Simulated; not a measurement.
## Magnetic state of GdGa3Cu from several starts

Aim: find out whether GdGa3Cu carries moments, and which collinear order costs least.

Method: PBEsol with U = 6 eV on Gd f; plane-wave spin-polarised DFT, collinear, default PAW files, self-consistent single point.

**1. The starting structure**

The structure is tetragonal, space group I4mm (No. 107). Conventional cell: a = 4.119 Å, b = 4.119 Å, c = 10.533 Å, α = 90.00°, β = 90.00°, γ = 90.00°. Gd has 4 Cu at 3.10 Å and 12 Ga at 3.17 to 3.34 Å nearest. Nearest to Ga lie 6 Ga at 2.48 to 2.91 Å and 2 Cu at 2.58 Å and 4 Gd at 3.34 Å. Nearest to Ga lie 1 Cu at 2.34 Å and 4 Ga at 2.48 Å and 4 Gd at 3.17 Å. Cu has 5 Ga at 2.34 to 2.58 Å and 4 Gd at 3.10 Å nearest. Farther neighbours are not listed.

**2. Start 1: ferro +**

The density is converged from the given moments; the state reached depends on that start.

All moments start parallel, the simplest order.

File input.yaml:

```yaml
crystal:
  lattice:
    - [-2.0595, 2.0595, 5.26635]
    - [2.0595, -2.0595, 5.26635]
    - [2.0595, 2.0595, -5.26635]
  atoms:
    - { symbol: Gd, position: [0.116088, 0.116088, 0.0], spin: 7.0 }
    - { symbol: Ga, position: [0.86627, 0.36627, 0.5] }
    - { symbol: Ga, position: [0.36627, 0.86627, 0.5] }
    - { symbol: Ga, position: [0.7359, 0.7359, 0.0] }
    - { symbol: Cu, position: [0.5141, 0.5141, 0.0] }
magnetization:
  spin_polarized: true
kpoints:
  mp_grid: { grid: [16, 16, 16] }
hamiltonian:
  xc: pbesol
  hubbard:
    sites: [{ species: Gd, l: f, u_eff: 6.0 }]
    projectors: ortho-atomic
scf:
  occupations: { method: fermi_dirac, width: 0.1 }
  lower_state_search: "off"
checkpoint:
  write: ground.run
  compress: false
  write_wavefunctions: false
  write_every: 100000
```

On the command line:

```sh
> dft run input.yaml --threads 4 --pin off --max-ram 8192MiB --backend cpu --events-out ev --progress --plain --runs-dir out
```

Numbers of over 12 decimals in the logs are rounded to 6 here.

Output:

```text
basis.fft_grid_basis auto: the FFT boxes are laid along the combinations [[1, 0, 1], [0, 1, 1], [0, 0, 1]] of the cell's own vectors, 4.119, 4.119 and 6.018 Å long. The dense box has 30×30×45 points. Along the cell's own vectors, as sized, it would have 45×45×45, 2.25 times as many. Of the 8 symmetry operations that the crystal satisfies within crystal.symmetry.tolerance (time reversal apart; of a slab, those that ke [...]
Engine: dft, aarch64-unknown-linux-gnu
Pseudopotentials: kind: paw
Pseudopotential: Gd, paw, valence charge 18, recommended cutoff 420 eV (normal), Gd.paw
Pseudopotential: Ga, paw, valence charge 13, recommended cutoff 420 eV (normal), Ga.paw
Pseudopotential: Cu, paw, valence charge 19, recommended cutoff 420 eV (normal), Cu.paw
Functional definition: PBEsol
  exchange = pbesol_x
  correlation = pbesol_c
Crystal: 5 atoms, lattice volume = 89.350 Å³
Basis set: ecut = 420 eV, 1709 PW (Γ), FFT grids on a1+a3, a2+a3, a3
Bands: 50, of which v1, the nominal top of the filled ones, is band 38 counted from 1 (37 counted from 0)
Symmetry: 8 space group operations
Space group: I4mm (ITA 107), of the structure as read, at distance tolerance 4.5e-5 Å
Magnetic group: BNS 107.227 (UNI 887), of the structure as read, at distance tolerance 4.5e-5 Å
k-points: 349 of 4096 (time reversal used)
Non-local potential: Gd, projectors of the file, l = 0: 3, l = 1: 2, l = 2: 2, l = 3: 3
Non-local potential: Ga, projectors of the file, l = 0: 2, l = 1: 2, l = 2: 3, l = 3: 1
Non-local potential: Cu, projectors of the file, l = 0: 3, l = 1: 2, l = 2: 3, l = 3: 1
PAW form: soft (Blöchl's): semilocal exchange-correlation on the pseudo side does not see the compensation charge
PAW frozen core: Gd, regenerated for the run's functional, and the local potential with it (the file was generated under x = pbe(κ = 0.804, μ = 0.219515), c = pbe(β = 0.066725))
PAW frozen core: Ga, regenerated for the run's functional, and the local potential with it (the file was generated under x = pbe(κ = 0.804, μ = 0.219515), c = pbe(β = 0.066725))
PAW frozen core: Cu, regenerated for the run's functional, and the local potential with it (the file was generated under x = pbe(κ = 0.804, μ = 0.219515), c = pbe(β = 0.066725))
PAW one-centre angular grid: Gd, 590 points (default); XC on 64 Gauss nodes
PAW one-centre angular grid: Ga, 590 points (default); XC on 64 Gauss nodes
PAW one-centre angular grid: Cu, 590 points (default); XC on 64 Gauss nodes
Initial density: superposition of atomic densities (chi_scale 0.1, normalization cell, long waves kept (reshape's long-wave potential 0.00 eV rms))
Starting moments: Σ|m| = 7 μB on 1 of 5 sites
Initial wavefunctions: pseudopotential atomic-orbital guess
Functional: x = pbesol(κ = 0.804, μ = 0.123457), c = pbesol(β = 0.046)
SCF iter   1: F=—  HF=-27052.785335 eV  |F-HF|=—  |Δ(HF+E_count)|=         —  Δρ=2.68e-1 (↑2.68e-1 ↓2.66e-1)  dr2=1.41e2  dr2_m=2.01e1  M=7.545 μB ∫|m|=7.948 μB  β_m=1.00  ethr=3.10e-3  ⟨swp⟩=6.2  Hψ=114516  notcnv=0
preconditioner: auto → Kerker (q_TF=auto, 2.656 Å⁻¹)  [metal: Δε(μ)=0.000 eV  Ē_g=12.666 eV  σ=0.100 eV  W_gap=0.00  n_scr=32 (ndim 8)  ℏωp=31.9 eV  f_vac=0.000  D(μ)=5.23/eV (n_scr^D=44)]
spin=Collinear: Kerker preconditioning applied to the charge; magnetization (m = ρ↑ − ρ↓) channel mixes plain (no charge-response kernel on spin).
SCF iter   2: F=—  HF=-27050.115568 eV  |F-HF|=—  |Δ(HF+E_count)|=    2.67e0  Δρ=1.06e-1 (↑1.06e-1 ↓9.92e-2)  dr2=2.00e1  dr2_m=2.72e-1  M=7.207 μB ∫|m|=7.473 μB  β_m=0.30  ethr=3.10e-3  ⟨swp⟩=4.0  Hψ=119330  notcnv=0  defer=282
SCF iter   3: F=—  HF=-27046.113393 eV  |F-HF|=—  |Δ(HF+E_count)|=    4.00e0  Δρ=3.73e-2 (↑3.73e-2 ↓3.60e-2)  dr2=2.85e0  dr2_m=1.29e-1  M=7.210 μB ∫|m|=7.456 μB  β_m=1.00  ethr=3.10e-3  ⟨swp⟩=3.3  Hψ=92170  notcnv=0  defer=875
SCF iter   4: F=—  HF=-27047.195060 eV  |F-HF|=—  |Δ(HF+E_count)|=    1.08e0  Δρ=2.76e-2 (↑2.76e-2 ↓2.72e-2)  dr2=1.97e0  dr2_m=6.81e-4  M=7.177 μB ∫|m|=7.396 μB  β_m=0.30  ethr=3.10e-3  ⟨swp⟩=3.1  Hψ=81647  notcnv=0  defer=766
SCF iter   5: F=—  HF=-27048.196125 eV  |F-HF|=—  |Δ(HF+E_count)|=    1.00e0  Δρ=3.14e-2 (↑3.14e-2 ↓3.06e-2)  dr2=2.30e0  dr2_m=8.50e-3  M=7.165 μB ∫|m|=7.356 μB  β_m=1.00  ethr=2.59e-3  ⟨swp⟩=2.4  Hψ=75037  notcnv=0  defer=691
SCF iter   6: F=—  HF=-27048.186747 eV  |F-HF|=—  |Δ(HF+E_count)|=   9.38e-3  Δρ=1.04e-2 (↑1.04e-2 ↓1.04e-2)  dr2=3.27e-1  dr2_m=1.16e-4  M=7.162 μB ∫|m|=7.339 μB  β_m=0.30  ethr=2.59e-3  ⟨swp⟩=2.1  Hψ=54033  notcnv=0  defer=814
SCF iter   7: F=—  HF=-27048.337689 eV  |F-HF|=—  |Δ(HF+E_count)|=   1.51e-1  Δρ=4.36e-3 (↑4.36e-3 ↓4.31e-3)  dr2=6.68e-2  dr2_m=5.12e-4  M=7.164 μB ∫|m|=7.338 μB  β_m=1.00  ethr=4.30e-4  ⟨swp⟩=2.4  Hψ=45168  notcnv=0  defer=807
SCF iter   8: F=—  HF=-27048.430386 eV  |F-HF|=—  |Δ(HF+E_count)|=   9.27e-2  Δρ=8.35e-4 (↑8.05e-4 ↓8.35e-4)  dr2=2.74e-3  dr2_m=4.88e-5  M=7.167 μB ∫|m|=7.338 μB  β_m=1.00  ethr=8.79e-5  ⟨swp⟩=2.0  Hψ=53175  notcnv=0  defer=805
SCF iter   9: F=—  HF=-27048.486629 eV  |F-HF|=—  |Δ(HF+E_count)|=   5.62e-2  Δρ=2.80e-3 (↑2.80e-3 ↓2.78e-3)  dr2=1.83e-2  dr2_m=1.09e-5  M=7.169 μB ∫|m|=7.339 μB  β_m=1.00  ethr=3.60e-6  ⟨swp⟩=2.3  Hψ=64146  notcnv=0  defer=781
SCF iter  10: F=—  HF=-27048.510523 eV  |F-HF|=—  |Δ(HF+E_count)|=   2.39e-2  Δρ=1.85e-3 (↑1.82e-3 ↓1.85e-3)  dr2=8.09e-3  dr2_m=4.05e-6  M=7.168 μB ∫|m|=7.337 μB  β_m=1.00  ethr=3.60e-6  ⟨swp⟩=2.0  Hψ=51147  notcnv=0  defer=779
[...]
Mixer restart at iter 12: flushing history
spin-set hold released at iteration 12 (settled: charge residual and site-moment steps within their bounds): the magnetisation degrees of freedom join the quasi-Newton model from the next iteration; the mixer history was flushed
SCF iter  13: F=—  HF=-27048.529686 eV  |F-HF|=—  |Δ(HF+E_count)|=   2.92e-3  Δρ=1.88e-4 (↑1.88e-4 ↓1.70e-4)  dr2=4.29e-5  dr2_m=7.44e-6  M=7.167 μB ∫|m|=7.335 μB  β_m=0.65  ethr=6.50e-8  ⟨swp⟩=2.0  Hψ=57316  notcnv=0  defer=856
SCF iter  14: F=—  HF=-27048.532621 eV  |F-HF|=—  |Δ(HF+E_count)|=   2.93e-3  Δρ=1.27e-4 (↑1.27e-4 ↓6.78e-5)  dr2=2.25e-5  dr2_m=4.07e-6  M=7.167 μB ∫|m|=7.334 μB  β_m=0.73  ethr=5.64e-8  ⟨swp⟩=2.0  Hψ=64033  notcnv=0  defer=873
SCF iter  15: F=—  HF=-27048.532618 eV  |F-HF|=—  |Δ(HF+E_count)|=   2.97e-6  Δρ=7.42e-5 (↑6.60e-5 ↓7.42e-5)  dr2=8.53e-6  dr2_m=1.18e-7  M=7.167 μB ∫|m|=7.334 μB  β_m=0.63  ethr=2.96e-8  ⟨swp⟩=2.0  Hψ=57358  notcnv=0  defer=906
SCF iter  16: F=—  HF=-27048.532617 eV  |F-HF|=—  |Δ(HF+E_count)|=   1.25e-6  Δρ=4.65e-5 (↑4.65e-5 ↓4.15e-5)  dr2=5.81e-6  dr2_m=6.65e-8  M=7.168 μB ∫|m|=7.334 μB  β_m=0.53  ethr=1.12e-8  ⟨swp⟩=2.0  Hψ=60542  notcnv=0  defer=918
SCF iter  17: F=—  HF=-27048.532616 eV  |F-HF|=—  |Δ(HF+E_count)|=   1.01e-6  Δρ=1.21e-5 (↑1.21e-5 ↓8.93e-6)  dr2=3.78e-7  dr2_m=3.19e-8  M=7.168 μB ∫|m|=7.334 μB  β_m=0.64  ethr=7.65e-9  ⟨swp⟩=2.0  Hψ=40100  notcnv=0  defer=919
SCF iter  18: F=—  HF=-27048.532616 eV  |F-HF|=—  |Δ(HF+E_count)|=   7.00e-8  Δρ=1.14e-5 (↑9.95e-6 ↓1.14e-5)  dr2=2.95e-7  dr2_m=3.03e-9  M=7.168 μB ∫|m|=7.334 μB  β_m=0.82  ethr=4.97e-10  ⟨swp⟩=2.0  Hψ=57697  notcnv=0  defer=920
iter 19 met the thresholds in force, and the SCF goes on: an eigenvalue changes by 0.55 meV, over its tolerance of 0.50 meV (output.eigenvalues, Limitations)
SCF iter  19: F=-27048.532616 eV  HF=-27048.532616 eV  |F-HF|=3.44e-8  |Δ(HF+E_count)|=   3.60e-8  Δρ=4.49e-6 (↑3.75e-6 ↓4.49e-6)  dr2=5.66e-8  dr2_m=8.28e-10  M=7.168 μB ∫|m|=7.334 μB  β_m=0.80  ethr=1.32e-10  ⟨swp⟩=8.0  Hψ=100012  notcnv=0
SCF iter  20: F=-27048.532616 eV  HF=-27048.532616 eV  |F-HF|=1.27e-8  |Δ(HF+E_count)|=   3.19e-9  Δρ=1.75e-6 (↑1.63e-6 ↓1.75e-6)  dr2=1.43e-8  dr2_m=2.59e-10  M=7.168 μB ∫|m|=7.334 μB  ethr=7.45e-11  ⟨swp⟩=1.0  Hψ=91829  notcnv=0
SCF 1 converged in 20 iterations: F = -27048.532616 eV  dr2 = 1.43e-8
  greatest PAW one-centre occupation: 1.000 electrons in one spin orbital (limit 2), on the Cu atom at site 4 (counted from 0), in its partial waves of l = 0
SCF converged after 20 iterations
an eigenvalue changed by more than its tolerance at an iteration that met the thresholds in force, so the SCF went on 1 time: the last check found none over its tolerance
Magnetization: 7.1676 μB (41.5838 up, 34.4162 down)
Absolute magnetization: 7.3351 μB (∫|ρ↑−ρ↓|, with the PAW one-centre terms)
Spin contamination: 0.0477 ħ² per cell (⟨S²⟩ above its minimum at these occupations)
Per-site moments (μB) at R_I (Å): [(7.104791, 1.280545), (-0.012666, 1.021058), (-0.012666, 1.021058), (-0.013759, 0.963663), (-0.00566125, 0.963663)]
Free energy (F): -27048.532616 eV
Harris-Foulkes:  -27048.532616 eV  (|F-HF|=1.27e-8)
Internal energy: -27048.482073 eV  (E = F + TS)
E sigma→0 (E₀):  -27048.507344 eV
Entropy (-TS):   -0.050543 eV (-10.109 meV/atom)
Fermi energy:    13.155001 eV
--- Per-component energies (eV) ---
  E_band       = -461.569858
  E_kinetic    = 1055.407684
  E_local      = -11954.246975  (includes V_loc(G=0)·N_el)
  E_nonlocal   = 1949.820548
  E_hartree    = 5415.070658
  E_xc         = -530.794542
  E_vxc        = -547.926317  (∫ρ·V_xc dr)
  E_hubbard    = 0.091644  (on-site DFT+U / exact-exchange correction)
  E_vhub       = -20.864719  (the Hubbard potential's part of the band-sum identity)
  E_paw        = -13812.408991  (= ΣΔE_a)
  E_vpaw       = -1773.906419  (= ΣTr[D̂ρ^β])
  E_aug_tail   = -0.000062  (compensation charges beyond the density's cutoff)
  E_ewald      = -9174.878344
  E_core_change = 3.456306  (= ΣΔE_core)
  E_smearing   = -0.050543  (= −TS)
  E_closure    = 0.000000  (closes the sum)
  Σ components = -27048.532616   (vs F -27048.532616, Δ=0.00e0)
Occupation matrices written to <dir>
```

The job ended after 5.5 min (4 threads of Arm Neoverse N1, shared host; peak memory 2.5 GiB; 22 min of CPU time).

In the SCF lines HF is the Harris–Foulkes energy and dr2 the Hartree energy of the density residual, in eV; the loop may stop once dr2 is under the threshold and the program's other checks hold. Hψ counts applications of the Hamiltonian.

Site moment by atom:

```csv
atom,site moment (μB)
Gd1,7.10
Ga2,-0.01
Ga3,-0.01
Ga4,-0.01
Cu5,-0.01
```

The run ends ferromagnetic, with moments up to 7.10 μB.

**3. Run 2 (antiferro q=(0,0,1/2) +−)**

Wavevectors q are in fractions of the reciprocal vectors of the first cell as typed.

Now an order with opposed moments, at the same cutoff and smearing.

The cell is doubled to 10 atoms to hold this order.

input.yaml, the sections that differ from step 2:

```yaml
crystal:
  lattice:
    - [-2.0595, 2.0595, 5.26635]
    - [2.0595, -2.0595, 5.26635]
    - [4.119, 4.119, -10.5327]
  atoms:
    - { symbol: Gd, position: [0.116088, 0.116088, 0.0], spin: 7.0 }
    - { symbol: Gd, position: [0.116088, 0.116088, 0.5], spin: -7.0 }
    - { symbol: Ga, position: [0.86627, 0.36627, 0.25] }
    - { symbol: Ga, position: [0.86627, 0.36627, 0.75] }
    - { symbol: Ga, position: [0.36627, 0.86627, 0.25] }
    - { symbol: Ga, position: [0.36627, 0.86627, 0.75] }
    - { symbol: Ga, position: [0.7359, 0.7359, 0.0] }
    - { symbol: Ga, position: [0.7359, 0.7359, 0.5] }
    - { symbol: Cu, position: [0.5141, 0.5141, 0.0] }
    - { symbol: Cu, position: [0.5141, 0.5141, 0.5] }
kpoints:
  mp_grid: { grid: [16, 16, 8] }
# magnetization, hamiltonian, scf, checkpoint: as in step 2
```

Output:

```text
basis.fft_grid_basis auto: the FFT boxes are laid along the combinations [[1, 1, 1], [0, 1, 0], [-1, 1, 0]] of the cell's own vectors, 5.825, 6.018 and 5.825 Å long. The dense box has 40×45×40 points. Along the cell's own vectors, as sized, it would have 45×45×81, 2.28 times as many. Of the 4 symmetry operations that the crystal satisfies within crystal.symmetry.tolerance (time reversal apart; of a slab, those that k [...]
Engine: dft, aarch64-unknown-linux-gnu
Pseudopotentials: kind: paw
Pseudopotential: Gd, paw, valence charge 18, recommended cutoff 420 eV (normal), Gd.paw
Pseudopotential: Ga, paw, valence charge 13, recommended cutoff 420 eV (normal), Ga.paw
Pseudopotential: Cu, paw, valence charge 19, recommended cutoff 420 eV (normal), Cu.paw
Functional definition: PBEsol
  exchange = pbesol_x
  correlation = pbesol_c
Crystal: 10 atoms, lattice volume = 178.699 Å³
Basis set: ecut = 420 eV, 3455 PW (Γ), FFT grids on a1+a2+a3, a2, −a1+a2
Bands: 100, of which v1, the nominal top of the filled ones, is band 76 counted from 1 (75 counted from 0)
Symmetry: 4 space group operations
Space group: Amm2 (ITA 38), of the structure as read, at distance tolerance 5.6e-5 Å
Magnetic group: BNS 38.194 (UNI 292), of the structure as read, at distance tolerance 5.6e-5 Å
k-points: 333 of 2048 (time reversal used)
Non-local potential: Gd, projectors of the file, l = 0: 3, l = 1: 2, l = 2: 2, l = 3: 3
Non-local potential: Ga, projectors of the file, l = 0: 2, l = 1: 2, l = 2: 3, l = 3: 1
Non-local potential: Cu, projectors of the file, l = 0: 3, l = 1: 2, l = 2: 3, l = 3: 1
PAW form: soft (Blöchl's): semilocal exchange-correlation on the pseudo side does not see the compensation charge
PAW frozen core: Gd, regenerated for the run's functional, and the local potential with it (the file was generated under x = pbe(κ = 0.804, μ = 0.219515), c = pbe(β = 0.066725))
PAW frozen core: Ga, regenerated for the run's functional, and the local potential with it (the file was generated under x = pbe(κ = 0.804, μ = 0.219515), c = pbe(β = 0.066725))
PAW frozen core: Cu, regenerated for the run's functional, and the local potential with it (the file was generated under x = pbe(κ = 0.804, μ = 0.219515), c = pbe(β = 0.066725))
PAW one-centre angular grid: Gd, 590 points (default); XC on 64 Gauss nodes
PAW one-centre angular grid: Ga, 590 points (default); XC on 64 Gauss nodes
PAW one-centre angular grid: Cu, 590 points (default); XC on 64 Gauss nodes
Initial density: superposition of atomic densities (chi_scale 0.1, normalization cell, long waves kept (reshape's long-wave potential 0.00 eV rms))
Starting moments: Σ|m| = 14 μB on 2 of 10 sites
Starting magnetic order: antiferromagnet; a translation exchanges its spin sublattices: spin-degenerate at every k-point
Initial wavefunctions: pseudopotential atomic-orbital guess
[...]
preconditioner: auto → Kerker (q_TF=auto, 2.656 Å⁻¹)  [metal: Δε(μ)=0.001 eV  Ē_g=12.655 eV  σ=0.100 eV  W_gap=0.00  n_scr=62 (ndim 8)  ℏωp=31.9 eV  f_vac=0.000  D(μ)=9.46/eV (n_scr^D=82)]
spin=Collinear: Kerker preconditioning applied to the charge; magnetization (m = ρ↑ − ρ↓) channel mixes plain (no charge-response kernel on spin).
SCF iter   2: F=—  HF=-54099.529118 eV  |F-HF|=—  |Δ(HF+E_count)|=    6.22e0  Δρ=1.02e-1 (↑1.02e-1 ↓1.02e-1)  dr2=3.95e1  dr2_m=4.84e-1  M=0.000 μB ∫|m|=14.923 μB  β_m=0.30  ethr=3.10e-3  ⟨swp⟩=4.0  Hψ=114710  notcnv=0  defer=795
SCF iter   3: F=—  HF=-54092.184916 eV  |F-HF|=—  |Δ(HF+E_count)|=    7.34e0  Δρ=3.60e-2 (↑3.60e-2 ↓3.60e-2)  dr2=5.58e0  dr2_m=2.25e-1  M=0.000 μB ∫|m|=14.889 μB  β_m=0.30  ethr=3.10e-3  ⟨swp⟩=3.1  Hψ=83151  notcnv=0  defer=1584
SCF iter   4: F=—  HF=-54094.966416 eV  |F-HF|=—  |Δ(HF+E_count)|=    2.78e0  Δρ=2.87e-2 (↑2.87e-2 ↓2.87e-2)  dr2=3.95e0  dr2_m=1.21e-1  M=0.000 μB ∫|m|=14.863 μB  β_m=0.30  ethr=3.10e-3  ⟨swp⟩=3.2  Hψ=76850  notcnv=0  defer=1307
SCF iter   5: F=—  HF=-54096.618763 eV  |F-HF|=—  |Δ(HF+E_count)|=    1.65e0  Δρ=3.15e-2 (↑3.15e-2 ↓3.15e-2)  dr2=4.44e0  dr2_m=1.22e-1  M=0.000 μB ∫|m|=14.755 μB  β_m=1.00  ethr=2.60e-3  ⟨swp⟩=2.4  Hψ=70659  notcnv=0  defer=1189
SCF iter   6: F=—  HF=-54096.392726 eV  |F-HF|=—  |Δ(HF+E_count)|=   2.26e-1  Δρ=1.04e-2 (↑1.04e-2 ↓1.04e-2)  dr2=6.51e-1  dr2_m=3.64e-4  M=0.000 μB ∫|m|=14.678 μB  β_m=0.30  ethr=2.60e-3  ⟨swp⟩=2.1  Hψ=50593  notcnv=0  defer=1329
SCF iter   7: F=—  HF=-54096.685746 eV  |F-HF|=—  |Δ(HF+E_count)|=   2.93e-1  Δρ=4.17e-3 (↑4.17e-3 ↓4.17e-3)  dr2=1.28e-1  dr2_m=3.91e-4  M=0.000 μB ∫|m|=14.671 μB  β_m=0.30  ethr=4.28e-4  ⟨swp⟩=3.0  Hψ=44999  notcnv=0  defer=1384
SCF iter   8: F=—  HF=-54096.860837 eV  |F-HF|=—  |Δ(HF+E_count)|=   1.75e-1  Δρ=9.51e-4 (↑9.51e-4 ↓9.51e-4)  dr2=6.57e-3  dr2_m=3.91e-4  M=0.000 μB ∫|m|=14.669 μB  β_m=0.30  ethr=8.42e-5  ⟨swp⟩=2.0  Hψ=60544  notcnv=0  defer=1384
SCF iter   9: F=—  HF=-54096.972968 eV  |F-HF|=—  |Δ(HF+E_count)|=   1.12e-1  Δρ=2.78e-3 (↑2.78e-3 ↓2.78e-3)  dr2=3.51e-2  dr2_m=3.18e-4  M=0.000 μB ∫|m|=14.668 μB  β_m=0.30  ethr=4.32e-6  ⟨swp⟩=2.1  Hψ=61746  notcnv=0  defer=1374
Mixer restart at iter 9: flushing history
spin-set hold released at iteration 9 (site moments contracting): the magnetisation degrees of freedom join the quasi-Newton model from the next iteration; the mixer history was flushed
[...]
SCF iter  13: F=—  HF=-54097.068865 eV  |F-HF|=—  |Δ(HF+E_count)|=   3.37e-4  Δρ=2.43e-4 (↑2.43e-4 ↓2.43e-4)  dr2=1.95e-4  dr2_m=9.34e-6  M=0.000 μB ∫|m|=14.645 μB  β_m=0.82  ethr=6.08e-8  ⟨swp⟩=2.0  Hψ=61767  notcnv=0  defer=1593
SCF iter  14: F=—  HF=-54097.068986 eV  |F-HF|=—  |Δ(HF+E_count)|=   1.21e-4  Δρ=2.47e-4 (↑2.47e-4 ↓2.47e-4)  dr2=3.14e-4  dr2_m=1.23e-7  M=0.000 μB ∫|m|=14.645 μB  β_m=0.84  ethr=6.08e-8  ⟨swp⟩=2.0  Hψ=56213  notcnv=0  defer=1593
SCF iter  15: F=—  HF=-54097.068939 eV  |F-HF|=—  |Δ(HF+E_count)|=   4.75e-5  Δρ=1.17e-5 (↑1.17e-5 ↓1.17e-5)  dr2=1.39e-6  dr2_m=1.93e-8  M=0.000 μB ∫|m|=14.645 μB  β_m=0.72  ethr=6.08e-8  ⟨swp⟩=2.0  Hψ=55662  notcnv=0  defer=1593
SCF iter  16: F=—  HF=-54097.068938 eV  |F-HF|=—  |Δ(HF+E_count)|=   9.61e-7  Δρ=8.73e-6 (↑8.73e-6 ↓8.73e-6)  dr2=5.94e-7  dr2_m=1.55e-8  M=0.000 μB ∫|m|=14.645 μB  β_m=0.86  ethr=9.17e-10  ⟨swp⟩=2.1  Hψ=53790  notcnv=0  defer=1593
```

It took 8.9 min on 4 threads; peak memory 6.7 GiB.

Residual by cycle:

cycle, log10 residual and a bar from the least value:
```
        1        2.4 ##############################
        2        1.6 ###########################
        4        0.6 ########################
        5        0.6 ########################
        6       -0.2 #####################
        8       -2.2 ##############
        9       -1.5 #################
       11       -1.1 ##################
       12       -4.0 ########
       13       -3.7 #########
       15       -5.9 #
       16       -6.2
```

The run was cut off at its time limit.

After 16 cycles the residual stands at 5.9e-7.

(Part 1 of 2 ends here.)

[Logs and program files are shortened in this print: banners, set-up blocks, solver, clock and traceback lines can be left out without a mark of their own.]

[Logs are printed without paths, hosts, clocks, repeated set-up lines and the standing remarks that a program may print on its own settings, such as how far it seeks lower states.]

[Hosts, paths, dates, database ids (printed as entryN), source tags and the programs' standing remarks are cut or masked in the printed files.]

[Where a cell is said to come from a database of computed structures, the database is the Materials Project.]
